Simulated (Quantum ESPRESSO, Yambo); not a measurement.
# MoSe2 (R3m): G0W0 with Yambo, start to end, part 2 of 3

How does a plane-wave GW calculation on MoSe2 (R3m) run from the first input to the gap?

Quantum ESPRESSO 7.5 and Yambo 5.3.0; LDA and many-body steps on it, plane waves. Known limits of the many-body steps: not at the basis limit; no spin-orbit coupling.

So far. Step 2 (Ground state): The gap is indirect, with the least direct gap 0.51 eV higher. Step 3 (Bands along the symmetry lines): The gap is 1.065 eV, −0.089 eV from the run before at this level.

### Step 4. Empty states on the mesh, 4×4×4 mesh, 127 bands

Level of this step: DFT, LDA, plane waves, norm-conserving pseudopotentials (Quantum ESPRESSO).

The sums over transitions need many empty states on a uniform mesh; this step solves for them.

File pw.in:

```
&control
  calculation = 'nscf'
  prefix = 'x'
  outdir = 'o'
  pseudo_dir = 'pseudo'
/
&system
  ibrav = 0
  nat = 3
  ntyp = 2
  ecutwfc = 104.0
  nbnd = 127
  force_symmorphic = .true.
/
&electrons
  conv_thr = 1e-9
  electron_maxstep = 80
  diago_full_acc = .true.
  diago_thr_init = 5e-6
/
ATOMIC_SPECIES
  Mo 95.95 Mo.upf
  Se 78.971 Se.upf
CELL_PARAMETERS angstrom
  1.6600684646 0.9584409749 6.8597863850
  -1.6600684646 0.9584409749 6.8597863850
  0.0000000000 -1.9168819498 6.8597863850
ATOMIC_POSITIONS crystal
  Mo 0.6667859735 0.6667859735 0.6667859735
  Se 0.4129305209 0.4129305209 0.4129305209
  Se 0.2539505056 0.2539505056 0.2539505056
K_POINTS automatic
  4 4 4 0 0 0
```

The run is started by

```bash
$ OMP_NUM_THREADS=1 mpirun -n 4 pw.x -nk 4 -in pw.in > pw.out
```

The program printed:

```text
[banner, memory and clock lines left out]
Program PWSCF v.7.5 starts

     Atomic positions and unit cell read from directory:
     o/x.save/

     Message from routine setup:
     using ibrav=0 with symmetry is DISCOURAGED, use correct ibrav instead

     G-vector sticks info

     bravais-lattice index     =            0
     lattice parameter (alat)  =      13.4597  a.u.
     unit-cell volume          =     441.9263 (a.u.)^3
     number of atoms/cell      =            3
     number of atomic types    =            2
     number of electrons       =        62.00
     number of Kohn-Sham states=          127
     kinetic-energy cutoff     =     104.0000  Ry
     charge density cutoff     =     416.0000  Ry
     Exchange-correlation= SLA  PW   NOGX NOGC
                           (   1   4   0   0   0   0   0)

     celldm(1)=  13.459720  celldm(2)=   0.000000  celldm(3)=   0.000000
     celldm(4)=   0.000000  celldm(5)=   0.000000  celldm(6)=   0.000000

     crystal axes: (cart. coord. in units of alat)
               a(1) = (   0.233071   0.134564   0.963105 )
               a(2) = (  -0.233071   0.134564   0.963105 )
               a(3) = (   0.000000  -0.269128   0.963105 )

     reciprocal axes: (cart. coord. in units 2 pi/alat)
               b(1) = (  2.145266  1.238570  0.346103 )
               b(2) = ( -2.145266  1.238570  0.346103 )
               b(3) = (  0.000000 -2.477140  0.346103 )
     Pseudo is Norm-conserving + core correction, Zval = 14.0
     Generated using ONCVPSP code by D. R. Hamann
     Using radial grid of 1602 points,  6 beta functions with:
     Pseudo is Norm-conserving + core correction, Zval = 24.0
     Generated using ONCVPSP code by D. R. Hamann
     Using radial grid of 1198 points,  6 beta functions with:
     Mo               14.00    95.95000     Mo( 1.00)
     Se               24.00    78.97100     Se( 1.00)

      6 Sym. Ops. (no inversion) found

   Cartesian axes

     site n.     atom                  positions (alat units)
         1        Mo     tau(   1) = (  -0.0000000  -0.0000000   1.9265538  )
         2        Se     tau(   2) = (   0.0000000  -0.0000000   1.1930858  )
         3        Se     tau(   3) = (  -0.0000000  -0.0000000   0.7337427  )

     number of k points=    13
                       cart. coord. in units 2pi/alat
        k(    1) = (   0.0000000   0.0000000   0.0000000), wk =   0.0312500
        k(    2) = (   0.0000000  -0.6192850   0.0865257), wk =   0.1875000
        k(    3) = (   0.0000000   1.2385700  -0.1730515), wk =   0.0937500
[...]
k(   12) = (   1.6089496   0.3096425  -0.1730515), wk =   0.1875000
        k(   13) = (   0.0000000   0.0000000  -0.5191544), wk =   0.0312500

     Dense  grid:    63355 G-vectors     FFT dimensions: (  90,  90,  90)

     The potential is recalculated from file :
     o/x.save/charge-density

     Starting wfcs are   36 randomized atomic wfcs +   91 random wfcs

     Band Structure Calculation

     End of band structure calculation

          k = 0.0000 0.0000 0.0000 (  7879 PWs)   bands (ev):

  -195.2522-195.2513-135.3204-135.3204-135.3197-135.3197-135.2677-135.2663
   -49.2362 -36.0543 -36.0543 -36.0536 -36.0536 -36.0105 -36.0105 -36.0090
   -36.0090 -35.9934 -35.9904 -23.4449 -23.2769 -23.2769  -2.8942  -1.6585
     5.6615   9.1601   9.1601  10.1717  10.1717  10.6550  10.9278  14.2652
[...]
[... 4 further rows ...]
[...]
72.9965  72.9965  73.4886  74.0714  74.0714  75.3689  76.4089

          k = 0.0000-0.6193 0.0865 (  7919 PWs)   bands (ev):

  -195.2522-195.2513-135.3204-135.3204-135.3197-135.3197-135.2677-135.2663
[...]
[... 4 further rows ...]
[...]
74.3403  74.5968  75.0662  75.0841  75.6609  76.2214  76.5239

          k = 0.0000 1.2386-0.1731 (  7922 PWs)   bands (ev):

  -195.2522-195.2513-135.3204-135.3204-135.3197-135.3197-135.2677-135.2663
[...]
46.1513  47.4546  47.7449  49.1544  49.4692  49.7305  50.3380  51.7761
     [... 4 further rows ...]
    69.7903  70.3658  70.6313  71.6993  72.8470  73.0641  73.5767  74.4835
    74.7040  74.9507  75.4956  76.2035  76.4446  76.8741  77.4508

          k =-0.5363-0.3096 0.1731 (  7900 PWs)   bands (ev):

     [... further k-points ...]

     highest occupied, lowest unoccupied level (ev):    11.7537   13.0789

     XML data file, pseudopotentials, collected wavefunctions
```

Run time: 89 s. Hardware: 4 MPI ranks of Arm Neoverse V1, shared host; peak memory 0.69 GiB; 5.9 min of CPU time.

This step gave:

* gap: 1.325 eV
* k of the valence top: -0.5, -0.5, -0.5
* k of the conduction bottom: 0, 0, 0.25
* least direct gap: 2.096 eV
* k points computed: 13
* lowest point of the top converged band, above the valence top: 63.8257 eV

On this mesh the gap is 1.325 eV. The earlier step found 1.154 eV, so this mesh misses an edge.

### Step 5. Conversion and set-up

This step: Yambo 5.3.0; conversion and set-up on LDA, plane waves, norm-conserving pseudopotentials.

The states are converted to the many-body program's format and the q mesh is built.

The run is started by

```bash
$ (cd o/x.save; p2y > p2y.log; mv SAVE ../..); yambo > setup.log
```

The program printed:

```text
 Yambo, version 5.3.0

 [02] CORE Variables Setup
 =========================

  [02.01] Unit cells
  ==================

  Cell kind             :  Unknown
  Atoms in the cell     :  Mo  Se
  number of Mo atoms    :  1
  number of Se atoms    :  2

  List of atomic masses
  Mass of Mo    :  95.95000
  Mass of Se    :  78.97100

  List of atomic coordinates    : [cc]
  Mo1       : -0.13115E-15 -0.13491E-15   25.931      order 1
  Se1       :  0.44414E-16 -0.81449E-16   16.059      order 2
  Se2       : -0.34427E-16 -0.42040E-17   9.8760      order 3

  Alat factors          :  12.96312  12.96312  12.96312 [a.u.]
  Direct lattice volume :  441.9263 [a.u.]
  Direct lattice vectors:  A[ 1 ]  A[ 2 ]  A[ 3 ]
   A[ 1 ]:  0.242000  0.139719  1.000000  [iru]
    3.13707   1.81119  12.96312  [cc]
   A[ 2 ]: -0.242000  0.139719  1.000000  [iru]
   -3.13707   1.81119  12.96312  [cc]
   A[ 3 ]:  0.000000 -0.279438  1.000000  [iru]
    0.00000  -3.62238  12.96312  [cc]

  Recip. lattice volume :  0.561293 [a.u.]
  Recip. lattice vectors:  B[ 1 ]  B[ 2 ]  B[ 3 ]
   B[ 1 ]:  2.066116  1.192872  0.333333  [iku]
   1.001440  0.578182  0.161566  [cc]
   B[ 2 ]: -2.066116  1.192872  0.333333  [iku]
  -1.001440  0.578182  0.161566  [cc]
   B[ 3 ]:  0.43609E-16  -2.3857      0.33333      [iku]
   0.21137E-16  -1.1564      0.16157      [cc]

  [02.02] Symmetries
  ==================

  Inversion symmetry    : yes
  Spatial inversion     : no
  Inversion index       :   7
  K-space Time-reversal : yes
  Magnetic symmetries   : no
  Time-reversal derived K-space symmetries:   7  12
  Group table correct   : yes
  Symmetries units      :  [cc]

   [S  1]:   1.0000     -0.27788E-16  0.37579E-17  0.19099E-17   1.0000     -0.13120E-15 -0.18942E-17  0.35253E-17   1.0000
   [S  2]: -0.50000      0.86603      0.37579E-17 -0.86603     -0.50000     -0.13120E-15  0.18942E-17 -0.17626E-17   1.0000
   [S  3]: -0.50000     -0.86603      0.37579E-17  0.86603     -0.50000     -0.13120E-15 -0.18942E-17 -0.17626E-17   1.0000
   [S  4]:  -1.0000     -0.27788E-16  0.37579E-17 -0.19099E-17   1.0000     -0.13120E-15  0.18942E-17  0.35253E-17   1.0000
   [S  5]:  0.50000      0.86603      0.37579E-17  0.86603     -0.50000     -0.13120E-15 -0.18942E-17 -0.17626E-17   1.0000
   [S  6]:  0.50000     -0.86603      0.37579E-17 -0.86603     -0.50000     -0.13120E-15  0.18942E-17 -0.17626E-17   1.0000
   [S* 7]:  -1.0000      0.27788E-16 -0.37579E-17 -0.19099E-17  -1.0000      0.13120E-15  0.18942E-17 -0.35253E-17  -1.0000
   [S* 8]:  0.50000     -0.86603     -0.37579E-17  0.86603      0.50000      0.13120E-15 -0.18942E-17  0.17626E-17  -1.0000
   [S* 9]:  0.50000      0.86603     -0.37579E-17 -0.86603      0.50000      0.13120E-15  0.18942E-17  0.17626E-17  -1.0000
   [S*10]:   1.0000      0.27788E-16 -0.37579E-17  0.19099E-17  -1.0000      0.13120E-15 -0.18942E-17 -0.35253E-17  -1.0000
[...]
K [ 9]         [rlu]:  0.250000  0.250000 -0.500000
[...]
K [10]         [rlu]:  0.250000  0.250000 -0.250000
[...]
K [11]         [rlu]:  0.250000 -0.500000 -0.500000
[...]
K [12]         [rlu]:  0.250000 -0.500000 -0.250000
         WF components:   7920
  K [13]         [rlu]: -0.500000 -0.500000 -0.500000
         WF components:   7914

  [02.05] Energies & Occupations
  ==============================

  [X] === General ===
  [X] Electronic Temperature                        :  0.000000  0.000000 [eV K]
  [X] Bosonic    Temperature                        :  0.000000  0.000000 [eV K]
  [X] Finite Temperature mode                       : no
  [X] El. density                                   :  0.94676E+24 [cm-3]
  [X] Fermi Level                                   :  11.75367 [eV]

  [X] === Gaps and Widths ===
  [X] Conduction Band Min                           :  1.325245 [eV]
  [X] Valence Band Max                              :  0.000000 [eV]
  [X] Filled Bands                                  :  31
  [X] Empty Bands                                   :   32  127
  [X] Direct Gap                                    :  2.096055 [eV]
  [X] Direct Gap localized at k                     :   6
  [X] Indirect Gap                                  :  1.325245 [eV]
  [X] Indirect Gap between kpts                     :  13   2
  [X] Last valence band width                       :  1.111731 [eV]
  [X] 1st conduction band width                     :  1.239972 [eV]

  E @ K [ 1]:  [eV]
  -207.0059 -207.0049 -147.0741 -147.0741 -147.0733 -147.0733 -147.0214 -147.0199
[...]
occ @ K [ 1]
[...]
E @ K [ 2]:  [eV]
[...]
occ @ K [ 2]
[...]
E @ K [ 3]:  [eV]
[...]
occ @ K [ 3]
[...]
E @ K [ 8]:  [eV]
[...]
occ @ K [ 8]
[...]
E @ K [ 9]:  [eV]
[...]
occ @ K [ 9]
[...]
E @ K [10]:  [eV]
[...]
occ @ K [10]
[...]
E @ K [11]:  [eV]
[...]
occ @ K [11]
[...]
E @ K [12]:  [eV]
[...]
occ @ K [12]
[...]
E @ K [13]:  [eV]
[...]
occ @ K [13]
[...]
0.000000  0.000000  0.000000  0.000000  0.000000  0.000000  0.000000  0.000000
   0.000000  0.000000  0.000000  0.000000  0.000000  0.000000  0.000000  0.000000

 [03] Transferred momenta grid and indexing
 ==========================================

 IBZ Q-points                                      :  13
 BZ  Q-points                                      :   64

 K/Q-points units:
 rlu = crystal or reduced units; cc = cartesian coordinates; iku = interal k-units

 Q [ 1]         [rlu]:  0.000000  0.000000  0.000000
 Q [ 2]         [rlu]:  0.44864E-16  0.44864E-16  0.25000
 Q [ 3]         [rlu]: -0.61097E-16 -0.61097E-16 -0.50000
[...]
Q [ 8]         [rlu]:  0.250000  0.250000  0.250000
 Q [ 9]         [rlu]:  0.250000  0.250000  0.500000
 Q [10]         [rlu]:  0.250000  0.250000 -0.250000
 Q [11]         [rlu]:  0.250000  0.500000  0.500000
 Q [12]         [rlu]:  0.250000  0.500000  0.750000
 Q [13]         [rlu]: -0.500000 -0.500000 -0.500000

  [03.01] X indexes
  =================

   [03.01.01] Sigma indexes
   ========================

 [06] Game Over & Game summary
```

[end of part 2 of 3]

[Paths, hosts, dates, memory and timing lines, banners, echoed tables and standing remarks are left out of the program output.]

[Logs are printed without paths, hosts, clocks, repeated set-up lines and the standing remarks that a program may print on its own settings, such as how far it seeks lower states.]

[Runs of the session that timed out or met a known fault of the program may be left out.]

[Hosts, paths, dates, database ids (printed as entryN), source tags and the programs' standing remarks are cut or masked in the printed files.]
